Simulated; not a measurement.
## Effective band structure of Ba2LaIrO6

Aim: the bands of Ba2LaIrO6 unfolded onto the small cell's zone, to see what the superstructure does to them.

Method: DFT, LDA+U, plane-wave PAW, default files, scalar-relativistic, in the first sound run; inputs show where later runs differ.

## Step 1: Starting point

The structure is cubic, space group Fm-3m (No. 225). Conventional cell: a = 8.655 Å, b = 8.655 Å, c = 8.655 Å, α = 90.00°, β = 90.00°, γ = 90.00°. Ir has 6 O at 1.98 Å nearest. La has 6 O at 2.34 Å nearest. Nearest to Ba lie 12 O at 3.07 Å. O has 1 Ir at 1.98 Å and 1 La at 2.34 Å and 4 Ba at 3.07 Å nearest. Farther neighbours and most contacts between anions are not listed.

## Step 2: Effective bands

The supercell folds the bands of 2 small cells together. Projecting each state on the small cell's wave vectors undoes that and gives the initial-state part of what angle-resolved photoemission maps, without matrix elements.

Input file input.yaml:

```yaml
crystal:
  lattice:
    - [0.0, 4.327303, 4.327303]
    - [4.327303, 0.0, 4.327303]
    - [4.327303, 4.327303, 0.0]
  atoms:
    - { symbol: Ir, position: [0.5, 0.5, 0.5], spin: 0.6 }
    - { symbol: La, position: [0.0, 0.0, 0.0] }
    - { symbol: Ba, position: [0.25, 0.25, 0.25] }
    - { symbol: Ba, position: [0.75, 0.75, 0.75] }
    - { symbol: O, position: [0.270679, 0.729321, 0.729321] }
    - { symbol: O, position: [0.729321, 0.270679, 0.729321] }
    - { symbol: O, position: [0.270679, 0.270679, 0.729321] }
    - { symbol: O, position: [0.729321, 0.270679, 0.270679] }
    - { symbol: O, position: [0.270679, 0.729321, 0.270679] }
    - { symbol: O, position: [0.729321, 0.729321, 0.270679] }
magnetization:
  spin_polarized: true
kpoints:
  mp_grid: { grid: [8, 8, 8] }
  band_path:
    path:
      - [[0.0, 0.0, 0.0], [0.5, 0.0, 0.5], [0.625, 0.25, 0.625]]
      - [[0.375, 0.375, 0.75], [0.0, 0.0, 0.0], [0.5, 0.5, 0.5], [0.5, 0.25, 0.75], [0.5, 0.0, 0.5]]
    npoints: 8
scf:
  occupations: { method: fermi_dirac, width: 0.05 }
  n_extra_bands: 13
hamiltonian:
  xc: lda
  pseudopotentials: { kind: paw }
  hubbard: [{ species: La, l: f, u_eff: 6 }]
output:
  forces: true
  stress: true
  dos:
    projected: true
    de: 0.05
    e_range: [-30, 12]
    nscf_kmesh: { grid: [10, 10, 10] }
  fatbands: true
  eigenstates:
    kpoints:
      - [0.0, 0.0, 0.0]
      - [0.0625, 0.0, 0.0625]
      - [0.125, 0.0, 0.125]
      - [0.1875, 0.0, 0.1875]
      - [0.25, 0.0, 0.25]
      - [0.3125, 0.0, 0.3125]
      # [... 45 more points ...]
      - [-0.375, -0.375, 0.0]
      - [-0.4375, -0.4375, 0.0]
    e_range: [-9.0, 4.0]
    unfold: { supercell_matrix: [[0, 1, 1], [1, 0, 1], [1, 1, 0]] }
```

Run with:

```sh
> dft run input.yaml --threads 4 --pin off --max-ram 10240MiB --backend cpu --events-out ev --progress --plain --runs-dir out
```

Numbers of over 12 decimals in the logs are rounded to 6 here.

What it wrote:

```text
Ir: projections on atomic orbitals take those of the free atom [Kr 4d10 4f14] 5s2 5p6 5d7 6s2, of charge +0.00 (hamiltonian.pseudopotentials.projection_atoms); the dataset's partial waves leave at most 8.4e-5 of an orbital's norm unspanned inside its sphere
La: projections on atomic orbitals take those of the free atom [Kr 4d10] 4f0 5s2 5p6 5d1 6s2, of charge +0.00 (hamiltonian.pseudopotentials.projection_atoms); the dataset's partial waves leave at most 1.9e-5 of an orbital's norm unspanned inside its sphere
Ba: projections on atomic orbitals take those of the free atom [Kr 4d10] 5s2 5p6 6s2, of charge +0.00 (hamiltonian.pseudopotentials.projection_atoms); the dataset's partial waves leave at most 9.7e-6 of an orbital's norm unspanned inside its sphere
O: projections on atomic orbitals take those of the free atom [He] 2s2 2p4, of charge +0.00 (hamiltonian.pseudopotentials.projection_atoms); the dataset's partial waves leave at most 1.9e-8 of an orbital's norm unspanned inside its sphere
scf.n_extra_bands = 13 over 42 filled bands (N_el = 84.0): the run solves 55 bands
Engine: dft, aarch64-unknown-linux-gnu
Pseudopotentials: kind: paw
Pseudopotential: Ir, paw, valence charge 17, recommended cutoff 420 eV (normal), Ir.paw
Pseudopotential: La, paw, valence charge 11, recommended cutoff 420 eV (normal), La.paw
Pseudopotential: Ba, paw, valence charge 10, recommended cutoff 420 eV (normal), Ba.paw
Pseudopotential: O, paw, valence charge 6, recommended cutoff 420 eV (normal), O.paw
Functional definition: SPW92
  exchange = slater_x
  correlation = pw_c
Crystal: 10 atoms, lattice volume = 162.062 Å³
Basis set: ecut = 420 eV, 3143 PW (Γ)
Bands: 55, of which v1, the nominal top of the filled ones, is band 42 counted from 1 (41 counted from 0)
Symmetry: 48 space group operations
Space group: Fm-3m (ITA 225), of the structure as read, at distance tolerance 5.5e-5 Å
Magnetic group: BNS 225.116 (UNI 1618), of the structure as read, at distance tolerance 5.5e-5 Å
k-points: 29 of 512
Non-local potential: Ir, projectors of the file, l = 0: 3, l = 1: 2, l = 2: 2, l = 3: 1
Non-local potential: La, projectors of the file, l = 0: 3, l = 1: 2, l = 2: 2, l = 3: 3
Non-local potential: Ba, projectors of the file, l = 0: 3, l = 1: 2, l = 2: 2, l = 3: 2
Non-local potential: O, projectors of the file, l = 0: 2, l = 1: 2, l = 2: 1
PAW form: soft (Blöchl's): semilocal exchange-correlation on the pseudo side does not see the compensation charge
PAW frozen core: Ir, regenerated for the run's functional, and the local potential with it (the file was generated under x = pbe(κ = 0.804, μ = 0.219515), c = pbe(β = 0.066725))
PAW frozen core: La, regenerated for the run's functional, and the local potential with it (the file was generated under x = pbe(κ = 0.804, μ = 0.219515), c = pbe(β = 0.066725))
PAW frozen core: Ba, regenerated for the run's functional, and the local potential with it (the file was generated under x = pbe(κ = 0.804, μ = 0.219515), c = pbe(β = 0.066725))
PAW frozen core: O, regenerated for the run's functional, and the local potential with it (the file was generated under x = pbe(κ = 0.804, μ = 0.219515), c = pbe(β = 0.066725))
PAW one-centre angular grid: Ir, 590 points (default); XC on 64 Gauss nodes
PAW one-centre angular grid: La, 590 points (default); XC on 64 Gauss nodes
PAW one-centre angular grid: Ba, 194 points (default); XC on 64 Gauss nodes
PAW one-centre angular grid: O, 110 points (default); XC on 64 Gauss nodes
Initial density: superposition of atomic densities (chi_scale 0.1, normalization cell, long waves kept (reshape's long-wave potential 0.02 eV rms))
Starting moments: Σ|m| = 0.6 μB on 1 of 10 sites
Initial wavefunctions: pseudopotential atomic-orbital guess
Functional: x = slater, c = lda
SCF iter   1: F=—  HF=-32654.303814 eV  |F-HF|=—  |Δ(HF+E_count)|=         —  Δρ=8.83e-2 (↑8.83e-2 ↓7.74e-2)  dr2=1.49e2  dr2_m=5.66e-2  M=0.195 μB ∫|m|=0.251 μB  β_m=0.30  ethr=3.10e-3  ⟨swp⟩=10.5  Hψ=15798  notcnv=0
preconditioner: auto → Kerker (q_TF=auto, 2.445 Å⁻¹)  [metal: Δε(μ)=0.002 eV  Ē_g=11.423 eV  σ=0.050 eV  W_gap=0.01  n_scr=50 (ndim 8)  ℏωp=24.4 eV  f_vac=0.000  D(μ)=6.33/eV (n_scr^D=58)]
spin=Collinear: Kerker preconditioning applied to the charge; magnetization (m = ρ↑ − ρ↓) channel mixes plain (no charge-response kernel on spin).
SCF iter   2: F=—  HF=-32641.067919 eV  |F-HF|=—  |Δ(HF+E_count)|=    1.32e1  Δρ=2.88e-2 (↑2.88e-2 ↓2.75e-2)  dr2=1.43e1  dr2_m=1.10e-2  M=0.574 μB ∫|m|=0.584 μB  β_m=1.00  ethr=3.10e-3  ⟨swp⟩=9.3  Hψ=15055  notcnv=0  defer=9
SCF iter   3: F=—  HF=-32639.187621 eV  |F-HF|=—  |Δ(HF+E_count)|=    1.88e0  Δρ=1.66e-2 (↑1.66e-2 ↓1.63e-2)  dr2=4.41e0  dr2_m=6.23e-3  M=0.752 μB ∫|m|=0.760 μB  β_m=1.00  ethr=3.10e-3  ⟨swp⟩=4.3  Hψ=6034  notcnv=0  defer=269
SCF iter   4: F=—  HF=-32638.153019 eV  |F-HF|=—  |Δ(HF+E_count)|=    1.03e0  Δρ=1.09e-2 (↑1.09e-2 ↓8.11e-3)  dr2=5.45e-1  dr2_m=5.77e-3  M=0.936 μB ∫|m|=0.943 μB  β_m=1.00  ethr=3.10e-3  ⟨swp⟩=5.1  Hψ=7118  notcnv=0  defer=263
SCF iter   5: F=—  HF=-32637.974665 eV  |F-HF|=—  |Δ(HF+E_count)|=   1.78e-1  Δρ=5.34e-3 (↑5.34e-3 ↓4.40e-3)  dr2=9.57e-2  dr2_m=4.00e-3  M=1.066 μB ∫|m|=1.076 μB  β_m=1.00  ethr=6.49e-4  ⟨swp⟩=2.8  Hψ=6400  notcnv=0  defer=292
SCF iter   6: F=—  HF=-32637.972190 eV  |F-HF|=—  |Δ(HF+E_count)|=   2.48e-3  Δρ=3.57e-3 (↑1.83e-3 ↓3.57e-3)  dr2=5.12e-2  dr2_m=4.70e-3  M=1.199 μB ∫|m|=1.212 μB  β_m=1.00  ethr=1.14e-4  ⟨swp⟩=3.6  Hψ=4905  notcnv=0  defer=294
SCF iter   7: F=—  HF=-32637.968063 eV  |F-HF|=—  |Δ(HF+E_count)|=   4.13e-3  Δρ=1.96e-3 (↑1.69e-3 ↓1.96e-3)  dr2=1.41e-3  dr2_m=4.50e-3  M=1.354 μB ∫|m|=1.368 μB  β_m=1.00  ethr=6.10e-5  ⟨swp⟩=3.3  Hψ=4786  notcnv=0  defer=287
SCF iter   8: F=—  HF=-32637.972135 eV  |F-HF|=—  |Δ(HF+E_count)|=   4.07e-3  Δρ=1.82e-3 (↑1.82e-3 ↓1.59e-3)  dr2=1.02e-3  dr2_m=4.06e-3  M=1.492 μB ∫|m|=1.509 μB  β_m=1.00  ethr=1.68e-6  ⟨swp⟩=2.0  Hψ=4743  notcnv=0  defer=287
SCF iter   9: F=—  HF=-32637.975968 eV  |F-HF|=—  |Δ(HF+E_count)|=   3.83e-3  Δρ=1.53e-3 (↑1.53e-3 ↓1.45e-3)  dr2=2.80e-4  dr2_m=3.22e-3  M=1.613 μB ∫|m|=1.633 μB  β_m=1.00  ethr=1.22e-6  ⟨swp⟩=2.0  Hψ=4668  notcnv=0  defer=287
SCF iter  10: F=—  HF=-32637.979262 eV  |F-HF|=—  |Δ(HF+E_count)|=   3.29e-3  Δρ=1.20e-3 (↑1.17e-3 ↓1.20e-3)  dr2=9.39e-5  dr2_m=2.06e-3  M=1.710 μB ∫|m|=1.732 μB  β_m=1.00  ethr=3.33e-7  ⟨swp⟩=2.0  Hψ=5451  notcnv=0  defer=286
SCF iter  11: F=—  HF=-32637.981831 eV  |F-HF|=—  |Δ(HF+E_count)|=   2.57e-3  Δρ=8.71e-4 (↑8.60e-4 ↓8.71e-4)  dr2=4.11e-5  dr2_m=1.10e-3  M=1.780 μB ∫|m|=1.804 μB  β_m=1.00  ethr=1.12e-7  ⟨swp⟩=2.1  Hψ=5733  notcnv=0  defer=286
SCF iter  12: F=—  HF=-32637.983700 eV  |F-HF|=—  |Δ(HF+E_count)|=   1.87e-3  Δρ=5.76e-4 (↑5.76e-4 ↓5.68e-4)  dr2=6.61e-5  dr2_m=4.72e-4  M=1.825 μB ∫|m|=1.851 μB  β_m=0.30  ethr=4.90e-8  ⟨swp⟩=2.5  Hψ=5600  notcnv=0  defer=286
Mixer restart at iter 12: flushing history
spin-set hold released at iteration 12 (site moments contracting): the magnetisation degrees of freedom join the quasi-Newton model from the next iteration; the mixer history was flushed
SCF iter  13: F=—  HF=-32637.985105 eV  |F-HF|=—  |Δ(HF+E_count)|=   1.41e-3  Δρ=5.96e-4 (↑5.96e-4 ↓5.96e-4)  dr2=3.52e-6  dr2_m=5.26e-4  M=1.840 μB ∫|m|=1.867 μB  β_m=0.61  ethr=4.90e-8  ⟨swp⟩=2.0  Hψ=5385  notcnv=0  defer=286
SCF iter  14: F=—  HF=-32637.987081 eV  |F-HF|=—  |Δ(HF+E_count)|=   1.98e-3  Δρ=3.92e-4 (↑3.57e-4 ↓3.92e-4)  dr2=1.16e-4  dr2_m=1.76e-4  M=1.888 μB ∫|m|=1.919 μB  β_m=0.72  ethr=4.19e-9  ⟨swp⟩=3.3  Hψ=7939  notcnv=0  defer=286
SCF iter  15: F=—  HF=-32637.987167 eV  |F-HF|=—  |Δ(HF+E_count)|=   8.67e-5  Δρ=1.94e-4 (↑1.85e-4 ↓1.94e-4)  dr2=7.27e-5  dr2_m=3.83e-5  M=1.903 μB ∫|m|=1.935 μB  β_m=0.77  ethr=4.19e-9  ⟨swp⟩=3.0  Hψ=6658  notcnv=0  defer=286
SCF iter  16: F=—  HF=-32637.987174 eV  |F-HF|=—  |Δ(HF+E_count)|=   6.90e-6  Δρ=3.04e-5 (↑2.87e-5 ↓3.04e-5)  dr2=1.08e-6  dr2_m=1.13e-6  M=1.908 μB ∫|m|=1.940 μB  β_m=0.89  ethr=4.19e-9  ⟨swp⟩=2.9  Hψ=5813  notcnv=0  defer=286
iter 17 met the thresholds in force, and the SCF goes on: an eigenvalue changes by 0.54 meV, over its tolerance of 0.50 meV (output.eigenvalues, Limitations)
SCF iter  17: F=-32637.987174 eV  HF=-32637.987175 eV  |F-HF|=5.32e-8  |Δ(HF+E_count)|=   3.87e-7  Δρ=2.35e-6 (↑2.18e-6 ↓2.35e-6)  dr2=7.14e-8  dr2_m=7.29e-10  M=1.909 μB ∫|m|=1.941 μB  β_m=0.94  ethr=1.19e-10  ⟨swp⟩=16.1  Hψ=21769  notcnv=0
SCF iter  18: F=-32637.987175 eV  HF=-32637.987175 eV  |F-HF|=5.81e-9  |Δ(HF+E_count)|=   2.55e-8  Δρ=9.38e-7 (↑6.38e-7 ↓9.38e-7)  dr2=7.48e-9  dr2_m=3.95e-10  M=1.909 μB ∫|m|=1.941 μB  ethr=8.50e-11  ⟨swp⟩=2.1  Hψ=9552  notcnv=0
SCF 1 converged in 18 iterations: F = -32637.987175 eV  dr2 = 7.48e-9
  greatest PAW one-centre occupation: 1.000 electrons in one spin orbital (limit 2), on the Ir atom at site 0 (counted from 0), in its partial waves of l = 0
NSCF: frozen V_eff on 50 k-points
NSCF: frozen V_eff on 47 k-points
[...]
SCF converged after 18 iterations
an eigenvalue changed by more than its tolerance at an iteration that met the thresholds in force, so the SCF went on 1 time: the last check found none over its tolerance
Magnetization: 1.9087 μB (42.9544 up, 41.0456 down)
Absolute magnetization: 1.9434 μB (∫|ρ↑−ρ↓|, with the PAW one-centre terms)
Spin contamination: 0.0034 ħ² per cell (⟨S²⟩ above its minimum at these occupations)
Per-site moments (μB) at R_I (Å): [(0.786177, 0.818682), (-0.00270925, 0.966331), (0.00852159, 1.264352), (0.00852159, 1.264352), (0.105996, 0.818682), (0.105996, 0.818682), (0.105996, 0.818682), (0.105996, 0.818682), (0.105996, 0.818682), (0.105996, 0.818682)]
Free energy (F): -32637.987175 eV
Harris-Foulkes:  -32637.987175 eV  (|F-HF|=5.81e-9)
Internal energy: -32637.951898 eV  (E = F + TS)
E sigma→0 (E₀):  -32637.969536 eV
Entropy (-TS):   -0.035277 eV (-3.528 meV/atom)
Fermi energy:    10.344441 eV
--- Per-component energies (eV) ---
  E_band       = -361.381579
  E_kinetic    = 2187.074314
  E_local      = -5404.925497  (includes V_loc(G=0)·N_el)
  E_nonlocal   = 595.663553
  E_hartree    = 2067.746107
  E_xc         = -1173.090719
  E_vxc        = -1277.704861  (∫ρ·V_xc dr)
  E_hubbard    = 0.601996  (on-site DFT+U / exact-exchange correction)
  E_vhub       = 0.590523  (the Hubbard potential's part of the band-sum identity)
  E_paw        = -25190.611112  (= ΣΔE_a)
  E_vpaw       = -597.589589  (= ΣTr[D̂ρ^β])
  E_aug_tail   = 0.014719  (compensation charges beyond the density's cutoff)
  E_ewald      = -5722.306137
  E_core_change = 1.880879  (= ΣΔE_core)
  E_smearing   = -0.035277  (= −TS)
  E_closure    = 0.000000  (closes the sum)
  Σ components = -32637.987175   (vs F -32637.987175, Δ=0.00e0)
--- Forces (eV/Å), atoms counted from 1 ---
  atom   1  Ir     0.00000000     0.00000000     0.00000000
  atom   2  La    -0.00000000     0.00000000    -0.00000000
  atom   3  Ba    -0.00000000     0.00000000    -0.00000000
  atom   4  Ba     0.00000000    -0.00000000     0.00000000
  atom   5  O     -0.69441964     0.00000000    -0.00000000
  atom   6  O     -0.00000000    -0.69441964    -0.00000000
  atom   7  O      0.00000000    -0.00000000     0.69441964
  atom   8  O      0.69441964    -0.00000000    -0.00000000
  atom   9  O      0.00000000     0.69441964    -0.00000000
  atom  10  O     -0.00000000     0.00000000    -0.69441964
  max |Σ_I F_I| component: 1.11e-16 eV/Å
--- Stress (GPa, compression-positive) ---
       -8.667887       0.000000       0.000000
        0.000000      -8.667887       0.000000
       -0.000000       0.000000      -8.667887
  P = ⅓ Tr σ = -8.6679 GPa (-86.679 kbar)
--- Band table (eV; the first three rows and the last of 58) ---
  k-point 0 ↑: bands = [... 38 lower, 8.7979, 8.7979, 9.4955, 9.4955, 9.4955, 12.9523, 12.9523, 13.5743, ... 9 higher]
  k-point 1 ↑: bands = [... 38 lower, 8.7406, 8.7632, 9.5415, 9.5981, 9.5981, 13.1395, 13.1395, 13.7124, ... 9 higher]
  k-point 2 ↑: bands = [... 38 lower, 8.5982, 8.6683, 9.6585, 9.7963, 9.7963, 13.5883, 13.5883, 14.0596, ... 9 higher]
  k-point 28 ↓: bands = [... 38 lower, 8.7516, 8.7516, 10.3384, 10.3384, 10.8233, 13.6732, 14.1407, 14.9851, ... 9 higher]
Occupation matrices written to <dir>
```

Run time: 44 s. Hardware: 4 threads of Arm Neoverse V2, shared host; peak memory 1.1 GiB.

Reading the cycles: dr2 is the Hartree energy of the density residual (eV), the measure of convergence; HF is the Harris–Foulkes estimate of the energy, which meets the free energy F at convergence.

This step gave:

```yaml
free_energy: -32637.9872 eV
energy_at_zero_smearing: -32637.9695 eV
smearing_term_ts: 0.03528 eV
fermi_energy: 10.34 eV
magnetization: 1.909 μB
absolute_magnetization: 1.943 μB
symmetry_operations: 48
pressure: -8.668 GPa
zero_of_energy: Fermi level
share_of_occupied_states_in_no_projected_shell: 0.0101 of the occupied states in the window
dos_at_the_fermi_level: 3.236 states/eV/cell
```

A(k,E), total, spin up over k along the path and E. Zero: Fermi level.

Ten even steps from '_' (0.02 eV⁻¹) to '@' (4.65 eV⁻¹), each cell a mean:
```
**++::..__......__......++**++==__................__......__
==--....::......::..____--====________......____..........::
..________________________..________________________________
____________________________________________________________
____________________________________________________________
____________________________________________________________
____..::::::..::::::....________....________..::::..__..::::
::--..____..::..__..::----::--------==--------::..::--::..__
::..........__..::..____..::::______::==--..____..----::::::
++--::----::--==++==--::--++--::--++########==::::**####++++
@@%%++++++++++++==++****%%@@@@%%**==--::::--==**++--::--==++
%%%%@@####**++========**##%%##**--::::::::::--==**--::::--==
--====++**==::::------==++--====--::::....::::--++::..::::::
__..::....::--..__..----..____----::______..::--::____....__
____________..______....________--..________..______________
..::::......::......::::::....::--==========--::..--====::..
..::::--::--==++==++++--::..::::==**++====++++==----====++==
......::--------==--............__..--------::::----------==
..____________....____________________::..________..........
____________________________________________________________
____________________________________________________________
____________________________________________________________
```
Columns: k along the path (Å⁻¹) from 0 to 5.49 (not evenly spaced); rows upwards: E (eV) from -8.70 to 3.59.

A(k,E), total, spin dn over k along the path and E. Zero: Fermi level.

Values in eV⁻¹, 12 rows by 16 columns, each cell a mean:
```
2.43 0.85 0.75 0.58 0.83 0.52 1.44 2.50 0.47 0.18 0.67 0.43 0.45 0.73 0.53 0.74
0.27 0.10 0.08 0.07 0.08 0.06 0.14 0.28 0.06 0.04 0.09 0.06 0.06 0.09 0.07 0.08
0.13 0.23 0.37 0.27 0.34 0.20 0.13 0.12 0.14 0.12 0.09 0.11 0.21 0.24 0.12 0.31
1.11 0.95 0.78 1.07 0.73 1.16 1.28 1.14 1.29 1.20 1.12 1.17 1.13 0.91 1.01 0.72
0.83 0.70 0.67 0.62 1.15 0.63 0.58 0.82 0.45 0.97 2.24 1.37 0.47 1.51 1.75 1.26
4.05 2.82 2.60 2.52 2.49 2.57 3.31 4.09 2.66 2.01 1.26 1.82 2.60 1.92 1.73 2.37
2.22 2.79 2.81 1.79 1.47 1.67 2.41 2.26 2.15 1.18 0.84 1.05 1.86 1.87 0.94 1.40
0.33 0.65 0.56 0.86 0.39 0.94 0.72 0.27 1.36 0.99 0.36 0.66 1.03 0.44 0.53 0.41
0.84 1.16 1.02 1.70 1.62 1.96 1.15 0.82 1.61 2.62 2.31 2.47 1.68 1.59 2.30 1.73
0.59 0.69 1.09 1.00 1.53 0.72 0.49 0.60 0.32 0.65 1.37 1.01 0.85 1.26 1.25 1.50
0.07 0.07 0.09 0.09 0.12 0.07 0.06 0.07 0.05 0.07 0.14 0.10 0.08 0.12 0.12 0.13
0.03 0.03 0.03 0.03 0.04 0.03 0.03 0.03 0.02 0.03 0.04 0.03 0.03 0.04 0.04 0.04
```
Columns: k along the path (Å⁻¹) from 0 to 5.49 (not evenly spaced); rows upwards: E (eV) from -8.70 to 3.59.

[end of part 1 of 3]

[Logs are printed without paths, hosts, clocks, repeated set-up lines and the standing remarks that a program may print on its own settings, such as how far it seeks lower states.]

[Hosts, paths, dates, database ids (printed as entryN), source tags and the programs' standing remarks are cut or masked in the printed files.]

[Maps of the electrostatic potential energy from the program leave out the sawtooth potential of an applied field or a dipole correction, so their vacuum need not be flat; work functions include it.]
